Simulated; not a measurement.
## Cu2O (Cuprite): a many-body input that goes wrong, and its mend

A first try at the G0W0 gap of Cu2O (Cuprite), what the program said, and an input that works.

Method: G0W0 on LDA, plane waves, PAW.

The database entry behind the starting cell differs from later determinations by our own check (0.1 to 0.3 % short, probably kX units), so it need not match the best structure at ambient conditions.

In doubt: one-shot GW on d or f shells is unsure, so the values of those runs are not to be relied on.

### Step 1. The structure

It takes space group Pn-3m (No. 224, cubic). The conventional cell has a = 4.260 Å, b = 4.260 Å, c = 4.260 Å, α = 90.00°, β = 90.00°, γ = 90.00°. Nearest to Cu lie 2 O at 1.84 Å. Nearest to O lie 4 Cu at 1.84 Å. Farther neighbours and most contacts between anions are not listed.

As a file:

```cif
data_structure
_symmetry_space_group_name_H-M 'P 1'
_symmetry_Int_Tables_number 1
_cell_length_a 4.2600
_cell_length_b 4.2600
_cell_length_c 4.2600
_cell_angle_alpha 90.000
_cell_angle_beta 90.000
_cell_angle_gamma 90.000
_cell_volume 77.31
loop_
_atom_site_label
_atom_site_type_symbol
_atom_site_fract_x
_atom_site_fract_y
_atom_site_fract_z
_atom_site_occupancy
Cu1 Cu 0.25000 0.25000 0.25000 1
Cu2 Cu 0.25000 0.75000 0.75000 1
Cu3 Cu 0.75000 0.75000 0.25000 1
Cu4 Cu 0.75000 0.25000 0.75000 1
O5 O 0.00000 0.00000 0.00000 1
O6 O 0.50000 0.50000 0.50000 1
```

The cell and positions come from the Crystallography Open Database and are kept as given unless a step says otherwise. The default PAW set here is soft_2. Its files were made with PBE.

### Step 2. First try

Contents of input.yaml:

```yaml
crystal:
  lattice:
    - [4.26, 0.0, 0.0]
    - [0.0, 4.26, 0.0]
    - [0.0, 0.0, 4.26]
  atoms:
    - { symbol: Cu, position: [0.25, 0.25, 0.25] }
    - { symbol: Cu, position: [0.25, 0.75, 0.75] }
    - { symbol: Cu, position: [0.75, 0.75, 0.25] }
    - { symbol: Cu, position: [0.75, 0.25, 0.75] }
    - { symbol: O, position: [0.0, 0.0, 0.0] }
    - { symbol: O, position: [0.5, 0.5, 0.5] }
kpoints:
  mp_grid: { grid: [4, 4, 4] }
hamiltonian:
  xc: lda
scf:
  occupations: { method: fixed }
gw:
  n_empty_bands: 81
  ecut_chi: 5
  qp_bands: [v2, c2]
  qp_kpoints: band_edges
  screening: { model: contour_deformation }
```

Launch:

```console
$ dft run input.yaml --threads 3 --pin off --max-ram 92160MiB --backend cuda --events-out ev --progress --plain --runs-dir out --devices 1 --max-vram 13GiB  # rebuilt from the run's record
```

Numbers of over 12 decimals in the logs are rounded to 6 here.

The log of the run:

```text
GPUs: using 1 of 1 available (devices: 1).
Engine: dft, x86_64-unknown-linux-gnu
Pseudopotentials: kind: paw
Pseudopotential: Cu, paw, valence charge 19, recommended cutoff 420 eV (normal), Cu.paw
Pseudopotential: O, paw, valence charge 6, recommended cutoff 420 eV (normal), O.paw
Functional definition: SPW92
  exchange = slater_x
  correlation = pw_c
device memory: the entry about to start is reckoned to put 1.6 GiB on a device that reports 52.2 GiB free (of which the cap on the GPU budget leaves the run 13.0 GiB)
GPU FFT provider: cuFFT
GPU libraries: cuBLAS 13.8.2, cuFFT 12.4.0, cuSOLVER 12.3.4
Crystal: 6 atoms, lattice volume = 77.309 Å³
Basis set: ecut = 420 eV, 1503 PW (Γ)
Bands: 53, of which v1, the nominal top of the filled ones, is band 44 counted from 1 (43 counted from 0)
Symmetry: 48 space group operations
Space group: Pn-3m (ITA 224), of the structure as read, at distance tolerance 4.3e-5 Å
k-points: 10 of 64
Non-local potential: Cu, projectors of the file, l = 0: 3, l = 1: 2, l = 2: 3, l = 3: 1
Non-local potential: O, projectors of the file, l = 0: 2, l = 1: 2, l = 2: 1
PAW form: soft (Blöchl's): semilocal exchange-correlation on the pseudo side does not see the compensation charge
PAW frozen core: Cu, regenerated for the run's functional, and the local potential with it (the file was generated under x = pbe(κ = 0.804, μ = 0.219515), c = pbe(β = 0.066725))
PAW frozen core: O, regenerated for the run's functional, and the local potential with it (the file was generated under x = pbe(κ = 0.804, μ = 0.219515), c = pbe(β = 0.066725))
PAW one-centre angular grid: Cu, 590 points (default); XC on 64 Gauss nodes
PAW one-centre angular grid: O, 110 points (default); XC on 64 Gauss nodes
Initial density: superposition of atomic densities (neutral atoms: chi_scale 0, normalization atom), corrected by the library's trained network
Initial wavefunctions: pseudopotential atomic-orbital guess
GPU buffer pool allocated for 27000 grid points (all kernels)
GPU transforms: local potential and band sums: pruned to the plane-wave sphere, on 30×30×30
Functional: x = slater, c = lda
SCF iter   1: F=—  HF=-27330.521978 eV  |F-HF|=—  |Δ(HF+E_count)|=         —  Δρ=2.32e-2  dr2=2.48e-1  ethr=1.77e-3  ⟨swp⟩=4.8  Hψ=1717  notcnv=0  defer=61
preconditioner: auto → Resta (q_TF=auto, 2.788 Å⁻¹)  ε∞=11.2  [insulator: Δε(μ)=0.528 eV  Ē_g=9.880 eV  n_scr=26 (ndim 8)  ℏωp=31.6 eV  f_vac=0.023  ε∞_Penn≈11.2]
SCF iter   2: F=—  HF=-27330.482904 eV  |F-HF|=—  |Δ(HF+E_count)|=   3.91e-2  Δρ=1.11e-2  dr2=5.59e-2  ethr=2.82e-4  ⟨swp⟩=2.0  Hψ=898  notcnv=0  defer=63
SCF iter   3: F=—  HF=-27330.462565 eV  |F-HF|=—  |Δ(HF+E_count)|=   2.03e-2  Δρ=5.08e-3  dr2=9.51e-3  ethr=6.35e-5  ⟨swp⟩=2.1  Hψ=885  notcnv=0  defer=65
SCF iter   4: F=—  HF=-27330.460784 eV  |F-HF|=—  |Δ(HF+E_count)|=   1.78e-3  Δρ=1.80e-3  dr2=1.21e-3  ethr=1.08e-5  ⟨swp⟩=2.2  Hψ=715  notcnv=0  defer=66
SCF iter   5: F=—  HF=-27330.460429 eV  |F-HF|=—  |Δ(HF+E_count)|=   3.54e-4  Δρ=2.92e-4  dr2=4.89e-5  ethr=1.37e-6  ⟨swp⟩=2.3  Hψ=663  notcnv=0  defer=40
SCF iter   6: F=—  HF=-27330.460432 eV  |F-HF|=—  |Δ(HF+E_count)|=   2.49e-6  Δρ=4.85e-5  dr2=1.30e-6  ethr=5.55e-8  ⟨swp⟩=2.0  Hψ=749  notcnv=0  defer=30
SCF iter   7: F=—  HF=-27330.460432 eV  |F-HF|=—  |Δ(HF+E_count)|=   1.35e-7  Δρ=2.55e-5  dr2=2.85e-7  ethr=1.47e-9  ⟨swp⟩=2.0  Hψ=901  notcnv=0  defer=30
SCF iter   8: F=-27330.460432 eV  HF=-27330.460432 eV  |F-HF|=3.14e-9  |Δ(HF+E_count)|=   6.67e-8  Δρ=3.90e-6  dr2=1.09e-8  ethr=1.14e-10  ⟨swp⟩=8.2  Hψ=1678  notcnv=0
SCF 1 converged in 8 iterations: F = -27330.460432 eV  dr2 = 1.09e-8
[...]
device memory: the entry about to start is reckoned to put 2.0 GiB on a device that reports 52.1 GiB free (of which the cap on the GPU budget leaves the run 13.0 GiB)
NSCF: frozen V_eff on 10 k-points
[...]
Internal energy: -27330.460432 eV  (E = F + TS)
E sigma→0 (E₀):  -27330.460432 eV
Fermi energy:    10.541235 eV
--- Per-component energies (eV) ---
  E_band       = -1853.290194
  E_kinetic    = 1543.508763
  E_local      = -19745.503798  (includes V_loc(G=0)·N_el)
  E_nonlocal   = 1695.373587
  E_hartree    = 8597.342182
  E_xc         = -493.469391
  E_vxc        = -638.327288  (∫ρ·V_xc dr)
  E_paw        = -6679.450967  (= ΣΔE_a)
  E_vpaw       = -1903.035078  (= ΣTr[D̂ρ^β])
  E_aug_tail   = 0.005858  (compensation charges beyond the density's cutoff)
  E_ewald      = -12250.259150
  E_core_change = 1.992483  (= ΣΔE_core)
  E_smearing   = -0.000000  (= −TS)
  E_closure    = -0.000000  (closes the sum)
  Σ components = -27330.460432   (vs F -27330.460432, Δ=0.00e0)
--- Band table (eV; the first three rows and the last of 10) ---
  k-point 0: bands = [... 40 lower, 8.9894, 10.5412, 10.5412, 10.5412, 11.0787, 11.7399, 11.7399, 18.3858, ... 5 higher]
  k-point 1: bands = [... 40 lower, 8.9992, 9.1719, 10.3877, 10.3877, 11.6062, 12.6618, 13.1196, 17.4903, ... 5 higher]
  k-point 2: bands = [... 40 lower, 9.3586, 9.3586, 10.1325, 10.1325, 12.7987, 12.7987, 14.7433, 14.7433, ... 5 higher]
  k-point 9: bands = [... 40 lower, 9.5258, 9.9741, 9.9741, 9.9741, 12.9559, 12.9559, 12.9559, 15.3829, ... 5 higher]
--- G₀W₀: contour deformation, 8 samples at zero and on the imaginary axis and 2 off it, 64 q-points, 81 empty bands' worth ---
  eigenvalues of the whole cell's RPA ε∞ on this k-mesh (on a slab, of 1 + 4πα/V) = 11.9953, 11.9953, 11.9953; static W/v taken at q = 0 is 0.083366
  bands read: the sum over 125 bands ends inside a degenerate multiplet in 5 slots, whose members it reads at an even weight; the widest, k=0: bands 124 to 126 (counted from 1) at 2/3 each
  gw.qp_kpoints: band_edges: 10 of 10 stored k-points solved, in 2 passes; an edge of the gap read off the rows below is read off those points alone
  `?` marks the rows in doubt; gw_qp.tsv's column doubts and the gw_qp event give each row's grounds
    ik  band        ε_KS         Σx   Σc(E_QP)       V_xc       Z   E_QP_lin       E_QP  E_QP is
     0    43     10.5412   -41.0392     3.8198   -34.7248  0.7876     7.9680     8.0467  root
     0    44     10.5412   -41.0392     3.8198   -34.7248  0.7876     7.9680     8.0467  root
     0    45     11.0787   -31.0390    -2.6601   -33.4256  0.7951    10.8071    10.8052  root
     0    46     11.7399    -6.9296    -2.6424   -10.8428  0.8135    13.0906    13.0107  root
     1    43     10.3877   -40.7790     3.8728   -34.4873  0.7858     7.8892     7.9688  root
     1    44     10.3877   -40.7790     3.8728   -34.4873  0.7858     7.8892     7.9688  root
     1    45     11.6062   -28.2349    -2.8357   -31.1167  0.7914    11.6523    11.6522  root
     1    46     12.6618   -10.1361    -2.7233   -13.7890  0.8068    13.6291    13.5914  root
     2    43     10.1325   -40.2778     3.8757   -34.1925  0.7825     7.8610     7.9229  root
     2    44     10.1325   -40.2778     3.8757   -34.1925  0.7825     7.8610     7.9229  root
     2    45     12.7987   -23.9170    -3.0989   -27.4888  0.7786    13.2816    13.2715  root
     2    46     12.7987   -23.9170    -3.0989   -27.4888  0.7786    13.2816    13.2715  root
     3    43      9.9631   -40.4160     4.1357   -33.7108  0.7798     7.2715     7.3936  root ?
     3    44     10.2535   -40.3775     3.8955   -34.1350  0.7841     7.8316     7.9065  root
     3    45     12.0080   -26.1544    -2.9155   -29.2952  0.7889    12.2350    12.2333  root
[...]
5    43      9.8747   -40.4227     4.1345   -33.8755  0.7782     7.3578     7.4621  root ?
     5    44      9.8747   -40.4227     4.1345   -33.8755  0.7782     7.3578     7.4621  root ?
[...]
6    43      9.6818   -41.1111     4.4533   -33.7920  0.7747     6.6441     6.8160  root ?
[...]
7    44      9.9645   -40.4815     4.1794   -33.7026  0.7797     7.2370     7.3649  root ?
[...]
8    43      9.6605   -43.3914     4.1651   -37.0543  0.7706     7.4059     7.4885  root
     8    44      9.9437   -40.9638     4.2921   -33.9319  0.7794     7.0463     7.2038  root ?
     8    45     12.2929   -11.6692    -2.9320   -15.6886  0.8057    13.4380    13.3803  root
     8    46     13.8110   -14.1839    -3.3570   -18.4610  0.7756    14.7753    14.7311  root
     9    43      9.9741   -41.5416     4.3677   -34.3285  0.7794     6.9489     7.1286  root ?
     9    44      9.9741   -41.5416     4.3677   -34.3285  0.7794     6.9489     7.1286  root ?
     9    45     12.9559    -9.2536    -3.1408   -13.5911  0.7990    14.2320    14.1526  root
     9    46     12.9559    -9.2536    -3.1408   -13.5911  0.7990    14.2320    14.1526  root
[key lines of the parts left out:]
SCF converged after 8 iterations
Free energy (F): -27330.460432 eV
```

Wall time 11 s (1 × NVIDIA H100 80GB HBM3 (shared by 6 runs) with 3 threads of AMD EPYC 7R13 (Zen 3), shared host); peak memory 1.1 GiB.

**Diagnosis.**

The run ended normally, though the input holds a fault or crude settings.

The fault: screening cutoff of a few eV. Such a cutoff keeps only a few plane waves in the dielectric matrix, so local fields and the Coulomb hole are lost.

It printed a gap of 2.76 eV, which is an artefact of the settings.

### Step 3. A better input

G0W0 replaces the xc potential by the self-energy, built once from these orbitals. Only a window of levels is corrected, while the sums run over the empty bands that the input names.

input.yaml, as its differences from that of step 2:

```diff
@@ -19,4 +19,4 @@
 gw:
-  n_empty_bands: 81
-  ecut_chi: 5
+  n_empty_bands: 100
+  ecut_chi: 69
   qp_bands: [v2, c2]
```

The log of the run:

```text
GPUs: using 1 of 1 available (devices: 1).
[...]
GPU FFT provider: cuFFT
GPU libraries: cuBLAS 13.8.2, cuFFT 12.4.0, cuSOLVER 12.3.4
Crystal: 6 atoms, lattice volume = 77.309 Å³
Basis set: ecut = 420 eV, 1503 PW (Γ)
Bands: 53, of which v1, the nominal top of the filled ones, is band 44 counted from 1 (43 counted from 0)
[... 1 set-up line as in the run before ...]
[...]
k-points: 10 of 64
[...]
GPU buffer pool allocated for 27000 grid points (all kernels)
[...]
SCF iter   1: F=—  HF=-27330.521978 eV  |F-HF|=—  |Δ(HF+E_count)|=         —  Δρ=2.32e-2  dr2=2.48e-1  ethr=1.77e-3  ⟨swp⟩=4.8  Hψ=1717  notcnv=0  defer=61
[...]
SCF iter   8: F=-27330.460432 eV  HF=-27330.460432 eV  |F-HF|=3.14e-9  |Δ(HF+E_count)|=   6.67e-8  Δρ=3.90e-6  dr2=1.09e-8  ethr=1.14e-10  ⟨swp⟩=8.2  Hψ=1678  notcnv=0
SCF 1 converged in 8 iterations: F = -27330.460432 eV  dr2 = 1.09e-8
[...]
0    43     10.5412   -41.0392     6.2219   -34.7248  0.6643    10.4485    10.4488  root
     0    44     10.5412   -41.0392     6.2219   -34.7248  0.6643    10.4485    10.4488  root
     0    45     11.0787   -31.0390    -1.5914   -33.4256  0.6837    11.8937    11.8740  root
     0    46     11.7399    -6.9296    -3.4793   -10.8428  0.7693    12.1796    12.1738  root
     1    43     10.3877   -40.7790     6.2214   -34.4873  0.6611    10.3172    10.3174  root
     1    44     10.3877   -40.7790     6.2214   -34.4873  0.6611    10.3172    10.3174  root
     1    45     11.6062   -28.2349    -2.0701   -31.1167  0.6907    12.4422    12.4179  root
     1    46     12.6618   -10.1361    -3.2312   -13.7890  0.7555    13.0893    13.0835  root
[...]
9    43      9.9741   -41.5416     6.9969   -34.3285  0.6497     9.7556     9.7578  root
     9    44      9.9741   -41.5416     6.9969   -34.3285  0.6497     9.7556     9.7578  root
     9    45     12.9559    -9.2536    -3.6622   -13.5911  0.7487    13.6490    13.6312  root
     9    46     12.9559    -9.2536    -3.6622   -13.5911  0.7487    13.6490    13.6312  root
[key lines of the parts left out:]
SCF converged after 8 iterations
Free energy (F): -27330.460432 eV
Fermi energy:    10.541235 eV
```

Wall time 15 s (1 × NVIDIA H100 80GB HBM3 (shared by 6 runs) with 3 threads); peak memory 1.1 GiB.

Numbers from this step:

| Quantity | Value |
| --- | --- |
| bands summed | 144 |
| RPA ε∞ on this mesh (eigenvalues) | 11.43, 11.43, 11.43 |
| plane waves in the screening matrix | 93 |
| q-points in the mesh | 64 |
| G0W0 gap on the mesh | 1.425 eV |
| k of the valence top | 0, 0, 0 |
| k of the conduction bottom | 0, 0, 0 |
| starting gap on the mesh | 0.5375 eV |
| Z at the valence top | 0.6643 |
| Z at the conduction bottom | 0.6837 |
| least direct G0W0 gap on the computed points | 1.425 eV |

The gap on the mesh goes from 0.54 eV to 1.43 eV, a correction of +0.89 eV. Between the two edge states, bare exchange in place of the xc potential would open the gap by 8.70 eV, and correlation takes back 7.81 eV.

### Step 4. What came out

```
first try  : converged after 11 s
better run : G0W0 gap on the mesh 1.43 eV (4×4×4 mesh, 100 empty bands, screening to 69 eV)
```

The second run differs in: empty bands and screening cutoff (eV). Bands and cutoff are finite, so the gap is not at the basis limit. The miss can reach some tenths of an eV and take either sign; the mesh is an error of its own. The 4×4×4 mesh is coarse for this cell (its supercell is 17 Å along the shortest edge). The RPA ε∞ on it, from the LDA start, is 11.43; such meshes misread the long-range screening, most where the gap is narrow.

[Paths, hosts, dates, memory and timing lines, banners, echoed tables and standing remarks are left out of the program output.]

[Logs are printed without paths, hosts, clocks, repeated set-up lines and the standing remarks that a program may print on its own settings, such as how far it seeks lower states.]

[Runs of the session that timed out or met a known fault of the program may be left out.]

[Cells called generated may have been cut or substituted from an entry of the Crystallography Open Database or the Materials Project.]

[Hosts, paths, dates, database ids (printed as entryN), source tags and the programs' standing remarks are cut or masked in the printed files.]
